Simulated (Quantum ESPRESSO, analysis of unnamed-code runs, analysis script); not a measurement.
Records of electronic-structure calculations.

**V_N in AlN (P6_3mc): levels and formation energies (Quantum ESPRESSO)**

The cell holds 71 atoms: 36 Al and 35 N. Cell: a = 9.312 Å, b = 9.312 Å, c = 9.943 Å, α = 90.0°, β = 90.0°, γ = 120.0°. It derives from AlN (space group P6_3mc). Nearest the centre at fractional (0.556, 0.444, 0.440): Al34 at 1.92 Å, Al57 at 1.92 Å, Al26 at 1.93 Å, Al33 at 1.95 Å, N59 at 3.04 Å, N28 at 3.04 Å, N63 at 3.05 Å, N35 at 3.05 Å. The cell carries charge +1.

- method: Quantum ESPRESSO plane-wave DFT, PBEsol, GBRV 1.5 PBEsol potentials; relaxation of all atoms of a defect supercell at fixed charge in a uniform background (and 1 further level or step)
- program: Quantum ESPRESSO 7.5 and analysis script
- settings of one run: k points one point (1/4, 1/4, 1/4), cutoff 544.228 eV, 145 bands, potential files Al: al_pbesol_v1.uspp.F.UPF, N: n_pbesol_v1.2.uspp.F.UPF, valence Al: 3.0, N: 5.0 e, potential kinds Al: us, N: us, strain -0.0035 linear, eps taken at zero strain, pp set GBRV 1.5 PBEsol, ecut scale 0.9, cell from relaxed with Quantum ESPRESSO at this level in an earlier run
- cost: 3 runs, 8.7 min in all on 4 MPI ranks of Arm Neoverse V1, shared host (the runs of this entry)
- notes: The cell carries charge +1 in a uniform background. The program’s warnings: SCF correction compared to forces is large. Limits: one k-point off the zone centre stands for the whole zone; PBEsol makes the gap too small and tends to spread out bound carriers.
- gap of the host: 4.17 eV
- formation energy at charge plus 3, Fermi level at the valence top, the exchanged atoms from their elements: 2.81 eV
- formation energy at charge plus 2, Fermi level at the valence top, the exchanged atoms from their elements: 2.84 eV
- formation energy at charge plus 1, Fermi level at the valence top, the exchanged atoms from their elements: 2.94 eV

With Quantum ESPRESSO, V_N has (+3/+2) at 0.03 and (+2/+1) at 0.10 eV from the valence top, in doubt (see the remarks), in a gap of 4.17 eV (charges +1 to +3 were run). The largest correction, 1.457 eV at charge +3, is 2.357 eV from the point charge and -0.900 eV from the shift.

[Hosts, paths, dates, database ids (printed as entryN), source tags and the programs' standing remarks are cut or masked in the printed files.]
